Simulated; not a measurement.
# Bands by layer and vacuum level of the (111) face of fcc Ag (6-atom slab)

Aim: the bands that angle-resolved photoemission would see on the (111) face of fcc Ag (6-atom slab), and the vacuum level. Spin–orbit coupling is left out of the bands unless a step names it.

What experiments report for this system:
- Work function, clean surface: 4.62 eV (UPS secondary electron cut-off; sputtered and annealed single-crystal surface; 295 K). “Impact of fluorination on interface energetics and growth of pentacene on Ag(111)”, 2020, pmc:7492695.
- Core-level shift, Ag 3d5/2 surface core-level shift magnitude, toward lower binding energy than bulk: -100 meV (core-level photoemission, earlier experiment; clean Ag(111); Literature estimate (Andersen et al.); surface component hard to discern from bulk; this paper's own fit gives 150 meV.). Quoted in “Atomic Undercoordination in Ag Islands on Ru(0001) Grown via Size-Selected Cluster Deposition: An Experimental and Theoretical High-Resolution Core-Level Photoemission Study”, 2021, pmc:8279646.
- Work function, clean Ag(111) surface: 4.48 eV (synchrotron photoelectron spectroscopy, secondary electron cut-off; sputtered and annealed single crystal in UHV). “Robust Dipolar Layers between Organic Semiconductors and Silver for Energy-Level Alignment”, 2023, arxiv:2312.08233.

Method: DFT, PBEsol, plane-wave PAW, scalar-relativistic; PAW set soft_1.

### 1. Set-up

The cell holds 6 atoms: 6 Ag. Its edges and angles: a = 2.889 Å, b = 2.889 Å, c = 24.794 Å, α = 90.0°, β = 90.0°, γ = 60.0°. It derives from Ag. How the cell was made: stoichiometric; both faces alike. Regions: L1, 1 atom (1 Ag); L2, 1 atom (1 Ag); L3, 1 atom (1 Ag); mid, 1 atom (1 Ag); rest, 2 atoms (2 Ag). Vacuum lies along c.

### 2. Relaxation

Levels and vacuum steps follow bond lengths, so the atoms are relaxed first. 2 atoms are held to stand for the bulk.

input.yaml

```yaml
crystal:
  lattice:
    - [2.8888847545, 0.0, 0.0]
    - [1.4444423773, 2.501847586, 0.0]
    - [0.0, 0.0, 24.7938226239]
  atoms:
    - { symbol: Ag, position: [0.0, 0.0, 0.737837924] }
    - { symbol: Ag, position: [0.333333333, 0.333333333, 0.642702755] }
    - { symbol: Ag, position: [0.666666667, 0.666666667, 0.547567585] }
    - { symbol: Ag, position: [0.0, 0.0, 0.452432415] }
    - { symbol: Ag, position: [0.333333333, 0.333333333, 0.357297245] }
    - { symbol: Ag, position: [0.666666667, 0.666666667, 0.262162076] }
kpoints:
  mp_grid: { grid: [12, 12, 1] }
scf:
  occupations: { method: fermi_dirac, width: 0.05 }
  n_extra_bands: 8
hamiltonian:
  xc: pbesol
  pseudopotentials: { kind: paw, paw: { folder: soft_1 }, xc_functional: pbe }
output:
  forces: true
  write_potential: true
  volumetric_format: []
relax:
  f_tol: 0.03
  max_steps: 45
  constraints: [{ sites: [2, 3] }]
```

Started as:

```sh
> dft run input.yaml --threads 8 --pin off --max-ram 22528MiB --backend cpu --events-out ev --progress --plain --runs-dir out
```

Numbers of over 12 decimals in the logs are rounded to 6 here.

The log of the run:

```text
scf.n_extra_bands = 8 over 57 filled bands (N_el = 114.0): the run solves 65 bands
Engine: dft, x86_64-unknown-linux-gnu
Pseudopotentials: kind: paw
Pseudopotential: Ag, paw, valence charge 19, recommended cutoff 420 eV (normal), soft_1/Ag.paw
Functional definition: PBEsol
  exchange = pbesol_x
  correlation = pbesol_c
Crystal: 6 atoms, lattice volume = 179.199 Å³
Basis set: ecut = 420 eV, 3503 PW (Γ), exchange–correlation on 40×40×360 points (8 copies of the dense FFT grid, shifted against one another)
Bands: 65, of which v1, the nominal top of the filled ones, is band 57 counted from 1 (56 counted from 0)
Symmetry: 12 space group operations
Space group: P-3m1 (ITA 164), of the structure as read, at distance tolerance 5.6e-5 Å
k-points: 19 of 144
Non-local potential: Ag, projectors of the file, l = 0: 3, l = 1: 2, l = 2: 2, l = 3: 1
PAW form: soft (Blöchl's): semilocal exchange-correlation on the pseudo side does not see the compensation charge
PAW frozen core: Ag, regenerated for the run's functional, and the local potential with it (the file was generated under x = pbe(κ = 0.804, μ = 0.219515), c = pbe(β = 0.066725))
PAW one-centre angular grid: Ag, 590 points (default); XC on 64 Gauss nodes
Initial density: superposition of atomic densities (neutral atoms: chi_scale 0, normalization atom)
Initial wavefunctions: pseudopotential atomic-orbital guess
Functional: x = pbesol(κ = 0.804, μ = 0.123457), c = pbesol(β = 0.046)
SCF iter   1: F=—  HF=-45134.700457 eV  |F-HF|=—  |Δ(HF+E_count)|=         —  Δρ=5.82e-2  dr2=6.74e0  ethr=3.10e-3  ⟨swp⟩=6.7  Hψ=4617  notcnv=0  defer=3
preconditioner: auto → LDOS  [metal: Δε(μ)=0.086 eV  Ē_g=7.952 eV  σ=0.050 eV  W_gap=0.40  n_scr=36 (ndim 8)  ℏωp=22.5 eV  f_vac=0.403  D(μ)=2.78/eV (n_scr^D=12)  β→1.0]
SCF iter   2: F=—  HF=-45135.227379 eV  |F-HF|=—  |Δ(HF+E_count)|=   5.27e-1  Δρ=7.38e-2  dr2=7.99e0  ethr=3.10e-3  ⟨swp⟩=2.7  Hψ=3105  notcnv=0  defer=28
SCF iter   3: F=—  HF=-45132.875175 eV  |F-HF|=—  |Δ(HF+E_count)|=    2.35e0  Δρ=6.94e-3  dr2=5.13e-2  ethr=3.10e-3  ⟨swp⟩=2.1  Hψ=2442  notcnv=0  defer=31
SCF iter   4: F=—  HF=-45132.880531 eV  |F-HF|=—  |Δ(HF+E_count)|=   5.36e-3  Δρ=3.07e-3  dr2=3.95e-2  ethr=4.50e-5  ⟨swp⟩=2.7  Hψ=2659  notcnv=0  defer=31
SCF iter   5: F=—  HF=-45132.872482 eV  |F-HF|=—  |Δ(HF+E_count)|=   8.05e-3  Δρ=8.18e-4  dr2=6.20e-4  ethr=3.46e-5  ⟨swp⟩=2.0  Hψ=1948  notcnv=0  defer=31
SCF iter   6: F=—  HF=-45132.872908 eV  |F-HF|=—  |Δ(HF+E_count)|=   4.26e-4  Δρ=1.74e-4  dr2=6.48e-5  ethr=5.44e-7  ⟨swp⟩=3.2  Hψ=2622  notcnv=0  defer=31
SCF iter   7: F=-45132.872895 eV  HF=-45132.872896 eV  |F-HF|=1.74e-6  |Δ(HF+E_count)|=   1.17e-5  Δρ=4.17e-5  dr2=3.47e-6  ethr=1.97e-8  ⟨swp⟩=11.7  Hψ=11859  notcnv=0
SCF 1 converged in 7 iterations: F = -45132.872895 eV  dr2 = 3.47e-6
  greatest PAW one-centre occupation: 1.001 electrons in one spin orbital (limit 2), on the Ag atom at site 3 (counted from 0), in its partial waves of l = 0
relax step   1: F+E_penalty+E_count = -45132.87289461 eV  Δ(F+E_penalty+E_count) = +0.000e0 eV  max|allowed force component| = 1.878e-1 eV/Å  Δτ_max = 0.0000 Å  (7 SCF iters, dr2 threshold 2.25e-5 eV, accepted)
Initial density: handed on by an earlier stage of this run
Initial wavefunctions: those handed on with the density
iter 1 solved again at ethr=8.35e-5 eV; its pass at ethr=3.10e-3 eV (dr2=9.51e-2 eV) is discarded
SCF iter   1: F=—  HF=-45132.917840 eV  |F-HF|=—  |Δ(HF+E_count)|=         —  Δρ=7.64e-3  dr2=1.06e-1  ethr=8.35e-5  ⟨swp⟩=2.0  Hψ=5056  notcnv=0  defer=30
preconditioner: auto → LDOS  [insulator: Δε(μ)=0.114 eV  Ē_g=8.530 eV  σ=0.050 eV  W_gap=0.50  n_scr=36 (ndim 8)  ℏωp=22.5 eV  f_vac=0.416  D(μ)=1.59/eV (n_scr^D=8)  ε∞_Penn≈8.0  β→1.0]
SCF iter   2: F=—  HF=-45132.924146 eV  |F-HF|=—  |Δ(HF+E_count)|=   6.31e-3  Δρ=7.97e-3  dr2=2.27e-1  ethr=8.35e-5  ⟨swp⟩=2.6  Hψ=2382  notcnv=0  defer=30
SCF iter   3: F=—  HF=-45132.881598 eV  |F-HF|=—  |Δ(HF+E_count)|=   4.25e-2  Δρ=1.14e-3  dr2=7.91e-3  ethr=8.35e-5  ⟨swp⟩=2.1  Hψ=2109  notcnv=0  defer=30
SCF iter   4: F=—  HF=-45132.881600 eV  |F-HF|=—  |Δ(HF+E_count)|=   1.78e-6  Δρ=1.18e-3  dr2=2.13e-3  ethr=6.93e-6  ⟨swp⟩=2.1  Hψ=2016  notcnv=0  defer=30
SCF iter   5: F=—  HF=-45132.881050 eV  |F-HF|=—  |Δ(HF+E_count)|=   5.50e-4  Δρ=9.75e-5  dr2=4.01e-5  ethr=1.87e-6  ⟨swp⟩=2.0  Hψ=2029  notcnv=0  defer=31
SCF iter   6: F=—  HF=-45132.881047 eV  |F-HF|=—  |Δ(HF+E_count)|=   2.73e-6  Δρ=3.85e-5  dr2=3.06e-6  ethr=3.51e-8  ⟨swp⟩=2.8  Hψ=1915  notcnv=0  defer=31
SCF iter   7: F=-45132.881048 eV  HF=-45132.881048 eV  |F-HF|=1.10e-7  |Δ(HF+E_count)|=   1.02e-6  Δρ=1.14e-5  dr2=2.74e-7  ethr=1.93e-9  ⟨swp⟩=11.4  Hψ=9654  notcnv=0
SCF 2 converged in 7 iterations: F = -45132.881048 eV  dr2 = 2.74e-7
relax step   2: F+E_penalty+E_count = -45132.88104837 eV  Δ(F+E_penalty+E_count) = -8.154e-3 eV  max|allowed force component| = 1.440e-1 eV/Å  Δτ_max = 0.1949 Å  (7 SCF iters, dr2 threshold 2.20e-6 eV, accepted)
SCF iter   1: F=—  HF=-45132.901073 eV  |F-HF|=—  |Δ(HF+E_count)|=         —  Δρ=2.97e-3  dr2=1.65e-2  ethr=1.50e-4  ⟨swp⟩=4.7  Hψ=2965  notcnv=0  defer=31
preconditioner: auto → LDOS  [insulator: Δε(μ)=0.199 eV  Ē_g=8.492 eV  σ=0.050 eV  W_gap=0.74  n_scr=36 (ndim 8)  ℏωp=22.5 eV  f_vac=0.411  D(μ)=1.57/eV (n_scr^D=8)  ε∞_Penn≈8.0  β→1.0]
SCF iter   2: F=—  HF=-45132.900395 eV  |F-HF|=—  |Δ(HF+E_count)|=   6.78e-4  Δρ=2.57e-3  dr2=3.62e-2  ethr=1.44e-5  ⟨swp⟩=3.1  Hψ=2810  notcnv=0  defer=31
SCF iter   3: F=—  HF=-45132.895150 eV  |F-HF|=—  |Δ(HF+E_count)|=   5.25e-3  Δρ=5.71e-4  dr2=6.33e-4  ethr=1.44e-5  ⟨swp⟩=2.3  Hψ=1992  notcnv=0  defer=31
SCF iter   4: F=—  HF=-45132.895186 eV  |F-HF|=—  |Δ(HF+E_count)|=   3.59e-5  Δρ=5.48e-4  dr2=5.30e-4  ethr=5.55e-7  ⟨swp⟩=2.6  Hψ=2539  notcnv=0  defer=31
SCF iter   5: F=—  HF=-45132.895056 eV  |F-HF|=—  |Δ(HF+E_count)|=   1.30e-4  Δρ=1.78e-4  dr2=6.10e-5  ethr=4.65e-7  ⟨swp⟩=2.1  Hψ=1693  notcnv=0  defer=31
SCF iter   6: F=—  HF=-45132.895041 eV  |F-HF|=—  |Δ(HF+E_count)|=   1.50e-5  Δρ=3.88e-5  dr2=3.13e-6  ethr=5.35e-8  ⟨swp⟩=2.1  Hψ=1919  notcnv=0  defer=31
SCF iter   7: F=-45132.895040 eV  HF=-45132.895040 eV  |F-HF|=3.03e-8  |Δ(HF+E_count)|=   7.96e-7  Δρ=5.72e-6  dr2=5.21e-8  ethr=1.14e-9  ⟨swp⟩=10.9  Hψ=9802  notcnv=0
SCF 3 converged in 7 iterations: F = -45132.895040 eV  dr2 = 5.21e-8
relax step   3: F+E_penalty+E_count = -45132.89503998 eV  Δ(F+E_penalty+E_count) = -1.399e-2 eV  max|allowed force component| = 8.988e-3 eV/Å  Δτ_max = 0.0774 Å  (7 SCF iters, dr2 threshold 1.30e-6 eV, accepted)
iter 1 solved again at ethr=4.62e-11 eV; its pass at ethr=3.10e-3 eV (dr2=5.26e-8 eV) is discarded
SCF iter   1: F=—  HF=-45132.895042 eV  |F-HF|=—  |Δ(HF+E_count)|=         —  Δρ=5.75e-6  dr2=5.25e-8  ethr=4.62e-11  ⟨swp⟩=1.0  Hψ=3042  notcnv=0  defer=31
preconditioner: auto → LDOS  [insulator: Δε(μ)=0.198 eV  Ē_g=8.487 eV  σ=0.050 eV  W_gap=0.73  n_scr=36 (ndim 8)  ℏωp=22.5 eV  f_vac=0.411  D(μ)=1.54/eV (n_scr^D=8)  ε∞_Penn≈8.0  β→1.0]
SCF iter   2: F=—  HF=-45132.895040 eV  |F-HF|=—  |Δ(HF+E_count)|=   2.26e-6  Δρ=8.79e-6  dr2=1.26e-7  ethr=4.61e-11  ⟨swp⟩=10.1  Hψ=8877  notcnv=0
SCF iter   3: F=-45132.895040 eV  HF=-45132.895040 eV  |F-HF|=9.46e-10  |Δ(HF+E_count)|=   3.37e-8  Δρ=7.58e-7  dr2=1.31e-9  ethr=4.61e-11  ⟨swp⟩=7.7  Hψ=8771  notcnv=0
SCF 4 converged in 3 iterations: F = -45132.895040 eV  dr2 = 1.31e-9
relax step   4: F+E_penalty+E_count = -45132.89504001 eV  Δ(F+E_penalty+E_count) = -2.825e-8 eV  max|allowed force component| = 8.974e-3 eV/Å  Δτ_max = 0.0000 Å  (3 SCF iters, accepted)
NSCF: frozen V_eff on 19 k-points
the band table was solved once a step of the walk had ended and its energy, with any forces and stress, was formed, with the checks that follow a solve (5469 applications of the Hamiltonian). They found nothing against the state; the energy, forces and stress were not computed again (output.eigenvalues in the input reference)
WARN: The output density's exchange-correlation potential varies sharply where the density is thin. Do not read a vacuum level from v_tot or v_xc, or from such a field of the output density. On a cell that repeats whose density bears no net charge and no dipole along the vacuum's axis use v_es (v_loc + v_h of the components); under efield.dipole_correction with no amplitude use v_es + v_field, which holds any externa [...]
SCF converged after 3 iterations
Free energy (F): -45132.895040 eV
Harris-Foulkes:  -45132.895040 eV  (|F-HF|=9.46e-10)
Internal energy: -45132.881226 eV  (E = F + TS)
E sigma→0 (E₀):  -45132.888133 eV
Entropy (-TS):   -0.013814 eV (-2.302 meV/atom)
Fermi energy:    7.824778 eV
--- Per-component energies (eV) ---
  E_band       = -2481.735023
  E_kinetic    = 2805.340465
  E_local      = -145866.179806  (includes V_loc(G=0)·N_el)
  E_nonlocal   = 207.994187
  E_hartree    = 72287.304147
  E_xc         = -946.802843
  E_vxc        = -1203.200491  (∫ρ·V_xc dr)
  E_paw        = -23327.617236  (= ΣΔE_a)
  E_vpaw       = -3000.307028  (= ΣTr[D̂ρ^β])
  E_aug_tail   = 0.002136  (compensation charges beyond the density's cutoff)
  E_ewald      = 49705.141285
  E_core_change = 1.936441  (= ΣΔE_core)
  E_smearing   = -0.013814  (= −TS)
  E_closure    = 0.000000  (closes the sum)
  Σ components = -45132.895040   (vs F -45132.895040, Δ=0.00e0)
--- Forces (eV/Å), atoms counted from 1 ---
  atom   1  Ag    -0.00000000    -0.00000000     0.00698771
  atom   2  Ag    -0.00000000    -0.00000000     0.00897421
  atom   3  Ag    -0.00000000    -0.00000000    -0.19072771
  atom   4  Ag     0.00000000     0.00000000     0.19072771
  atom   5  Ag     0.00000000     0.00000000    -0.00897421
  atom   6  Ag     0.00000000     0.00000000    -0.00698771
  max |Σ_I F_I| component: 3.82e-17 eV/Å
--- Band table (eV; the first three rows and the last of 19) ---
  k-point 0: bands = [... 53 lower, 4.4576, 4.7492, 4.7492, 4.9096, 4.9096, 5.4892, 7.3055, 7.9475, ... 4 higher]
  k-point 1: bands = [... 53 lower, 4.4646, 4.5999, 4.7561, 4.9189, 4.9202, 5.9897, 7.6371, 8.3872, ... 4 higher]
  k-point 2: bands = [... 53 lower, 4.4781, 4.6185, 4.7721, 4.9423, 5.4619, 6.7803, 8.4222, 9.4417, ... 4 higher]
  k-point 18: bands = [... 53 lower, 4.8625, 11.0416, 11.0416, 11.0422, 11.4739, 11.4739, 11.7371, 12.0997, ... 4 higher]
--- Relaxed structure (4 steps of the walk, 4 accepted, 0 SCFs on fresh bases) ---
  F+E_penalty+E_count = -45132.89504001 eV   max|allowed force component| = 8.974e-3 eV/Å
  atoms:
    - { symbol: Ag, position: [0, -3.010302523960975e-18, 0.733099] }
    - { symbol: Ag, position: [0.333333, 0.333333, 0.640347] }
    - { symbol: Ag, position: [0.666667, 0.666667, 0.547567585] }
    - { symbol: Ag, position: [0.0, 0.0, 0.452432415] }
    - { symbol: Ag, position: [0.333333, 0.333333, 0.359653] }
    - { symbol: Ag, position: [0.666667, 0.666667, 0.266901] }
```

It took 5.4 s on 8 threads of AMD EPYC 7B13 (Zen 3), shared host; peak memory 0.87 GiB.

The steps of the relaxation:

```
step  energy less that of the first step (eV)  largest force component (eV/Å)
   1                                   0.0000                          0.1878
   2                                  -0.0082                          0.1440
   3                                  -0.0221                          0.0090
   4                                  -0.0221                          0.0090
```

The run keeps the 12 symmetry operations that it works with, so distortions that break them were not tested.

The atoms that moved most (Å):

| atom | dx | dy | dz | length |
| --- | --- | --- | --- | --- |
| Ag1 | 0.000 | 0.000 | -0.117 | 0.117 |
| Ag6 | 0.000 | 0.000 | 0.117 | 0.117 |
| Ag5 | 0.000 | 0.000 | 0.058 | 0.058 |
| Ag2 | 0.000 | 0.000 | -0.058 | 0.058 |

The relaxed structure:

```cif
data_structure
_symmetry_space_group_name_H-M 'P 1'
_symmetry_Int_Tables_number 1
_cell_length_a 2.8889
_cell_length_b 2.8889
_cell_length_c 24.7938
_cell_angle_alpha 90.000
_cell_angle_beta 90.000
_cell_angle_gamma 60.000
_cell_volume 179.20
loop_
_atom_site_label
_atom_site_type_symbol
_atom_site_fract_x
_atom_site_fract_y
_atom_site_fract_z
_atom_site_occupancy
Ag1 Ag 0.00000 0.00000 0.73310 1
Ag2 Ag 0.33333 0.33333 0.64035 1
Ag3 Ag 0.66667 0.66667 0.54757 1
Ag4 Ag 0.00000 0.00000 0.45243 1
Ag5 Ag 0.33333 0.33333 0.35965 1
Ag6 Ag 0.66667 0.66667 0.26690 1
```

Numbers from this step:

* free energy: -45132.8950 eV
* energy at zero smearing: -45132.8881 eV
* smearing term TS: 0.01381 eV
* Fermi energy: 7.825 eV
* symmetry operations: 12
* work function, upper face: 4.544 eV
* work function, lower face: 4.544 eV

The relaxation ends 3.7 meV an atom lower, with a largest force component of 0.0090 eV/Å on the free atoms.

### 3. Layer-resolved bands, DOS and potential

This is the main run. States are solved along the surface zone's path and weighed by where they lie along the normal, since photoemission sees the top layers.

input.yaml

```yaml
crystal:
  lattice:
    - [2.8888847545, 0.0, 0.0]
    - [1.4444423773, 2.501847586, 0.0]
    - [0.0, 0.0, 24.7938226239]
  atoms:
    - { symbol: Ag, position: [0.0, 0.0, 0.7330990201] }
    - { symbol: Ag, position: [0.3333333333, 0.3333333333, 0.6403465982] }
    - { symbol: Ag, position: [0.6666666667, 0.6666666667, 0.547567585] }
    - { symbol: Ag, position: [0.0, 0.0, 0.452432415] }
    - { symbol: Ag, position: [0.3333333333, 0.3333333333, 0.3596534018] }
    - { symbol: Ag, position: [0.6666666667, 0.6666666667, 0.2669009799] }
kpoints:
  mp_grid: { grid: [18, 18, 1] }
scf:
  occupations: { method: fermi_dirac, width: 0.05 }
  n_extra_bands: 8
hamiltonian:
  xc: pbesol
  pseudopotentials: { kind: paw, paw: { folder: soft_1 }, xc_functional: pbe }
output:
  forces: true
  write_potential: true
  volumetric_format: []
  dos:
    projected: true
    de: 0.05
    e_range: [-30, 12]
    method: { smearing: { sigma: 0.15, scheme: gaussian } }
  eigenstates:
    kpoints:
      - [-0.33333333, 0.33333333, 0.0]
      - [-0.36666667, 0.31666667, 0.0]
      - [-0.4, 0.3, 0.0]
      - [-0.43333333, 0.28333333, 0.0]
      - [-0.46666667, 0.26666667, 0.0]
      - [0.5, 0.25, 0.0]
      # [... 40 more points ...]
      - [-0.36666667, 0.26666667, 0.0]
      - [-0.35, 0.3, 0.0]
    e_range: [-8.0, 4.0]
    unfold:
      supercell_matrix: [[1, 0, 0], [0, 1, 0], [0, 0, 1]]
      layers:
        axis: 3
        edges: [0.105571, 0.406043, 0.406143, 0.593857, 0.593957, 0.894429]
```

The log of the run:

```text
[...]
Crystal: 6 atoms, lattice volume = 179.199 Å³
Basis set: ecut = 420 eV, 3503 PW (Γ), exchange–correlation on 40×40×360 points (8 copies of the dense FFT grid, shifted against one another)
Bands: 65, of which v1, the nominal top of the filled ones, is band 57 counted from 1 (56 counted from 0)
Symmetry: 12 space group operations
[...]
k-points: 37 of 324
[...]
SCF iter   1: F=—  HF=-45134.775182 eV  |F-HF|=—  |Δ(HF+E_count)|=         —  Δρ=5.88e-2  dr2=6.76e0  ethr=3.10e-3  ⟨swp⟩=6.8  Hψ=9123  notcnv=0  defer=8
[...]
SCF iter  10: F=-45132.916838 eV  HF=-45132.916838 eV  |F-HF|=5.20e-9  |Δ(HF+E_count)|=   1.44e-9  Δρ=1.46e-6  dr2=1.05e-8  ethr=8.77e-11  ⟨swp⟩=10.5  Hψ=17038  notcnv=0
SCF 1 converged in 10 iterations: F = -45132.916838 eV  dr2 = 1.05e-8
[...]
NSCF: frozen V_eff on 48 k-points
[...]
SCF converged after 10 iterations
Free energy (F): -45132.916838 eV
[...]
Internal energy: -45132.902943 eV  (E = F + TS)
E sigma→0 (E₀):  -45132.909891 eV
Entropy (-TS):   -0.013895 eV (-2.316 meV/atom)
Fermi energy:    7.768770 eV
[...]
--- Forces (eV/Å), atoms counted from 1 ---
  atom   1  Ag    -0.00000000    -0.00000000     0.02921558
  atom   2  Ag    -0.00000000     0.00000000     0.00940015
  atom   3  Ag    -0.00000000    -0.00000000    -0.16196877
  atom   4  Ag     0.00000000     0.00000000     0.16196877
  atom   5  Ag     0.00000000    -0.00000000    -0.00940015
  atom   6  Ag     0.00000000     0.00000000    -0.02921558
  max |Σ_I F_I| component: 2.78e-17 eV/Å
--- Band table (eV; the first three rows and the last of 37) ---
  k-point 0: bands = [... 53 lower, 4.4787, 4.7640, 4.7640, 4.9118, 4.9118, 5.4962, 7.3240, 7.9611, ... 4 higher]
  k-point 1: bands = [... 53 lower, 4.4814, 4.7240, 4.7668, 4.8154, 4.9159, 5.7670, 7.4775, 8.1642, ... 4 higher]
  k-point 2: bands = [... 53 lower, 4.4873, 4.5575, 4.7744, 4.9273, 5.0820, 6.2466, 7.8808, 8.7018, ... 4 higher]
  k-point 36: bands = [... 53 lower, 4.8607, 11.0350, 11.0365, 11.0365, 11.4736, 11.4736, 11.7488, 12.1234, ... 4 higher]
```

Run time: 6.2 s. Hardware: 8 threads; peak memory 1 GiB; 45 s of CPU time.

This step gave:

```yaml
free_energy: -45132.9168 eV
energy_at_zero_smearing: -45132.9099 eV
smearing_term_ts: 0.01390 eV
fermi_energy: 7.769 eV
zero_of_energy: Fermi level
share_of_occupied_states_in_no_projected_shell: 0.0109 of the occupied states in the window
dos_at_the_fermi_level: 1.655 states/eV/cell
work_function_upper_face: 4.587 eV
work_function_lower_face: 4.587 eV
```

A(k,E), total over k along the path and E. Zero: Fermi level.

Ten even steps from '0' (0.0 eV⁻¹) to '9' (16.3 eV⁻¹), each cell a mean:
```
300000000000000000000000000112
100000000000000000000000000111
000000000000000000000000001110
010000000000000000000010111100
001000000000000000000002211000
000000000000000000000001110000
000000000000000000000001100000
000100000000000000000001000000
000010000000000000000010000000
000010000000000000000100000000
000001000000000000001100000000
000001100000110010011000000000
344443322233333223335788865443
333334564455555444687544455444
455554466655555667743333333455
655555568998779998654322334456
444555556678887654333344433444
776666663100000134432221234567
223333222321112333455544455422
000000011112221111111233310000
000000000111011110000000000000
000000000011111000000000000000
```
Columns: k along the path (Å⁻¹) from 0 to 3.43; rows upwards: E (eV) from -7.7 to 3.7.

[end of part 1 of 3]

[Logs are printed without paths, hosts, clocks, repeated set-up lines and the standing remarks that a program may print on its own settings, such as how far it seeks lower states.]

[Hosts, paths, dates, database ids (printed as entryN), source tags and the programs' standing remarks are cut or masked in the printed files.]

[Maps of the electrostatic potential energy from the program leave out the sawtooth potential of an applied field or a dipole correction, so their vacuum need not be flat; work functions include it.]
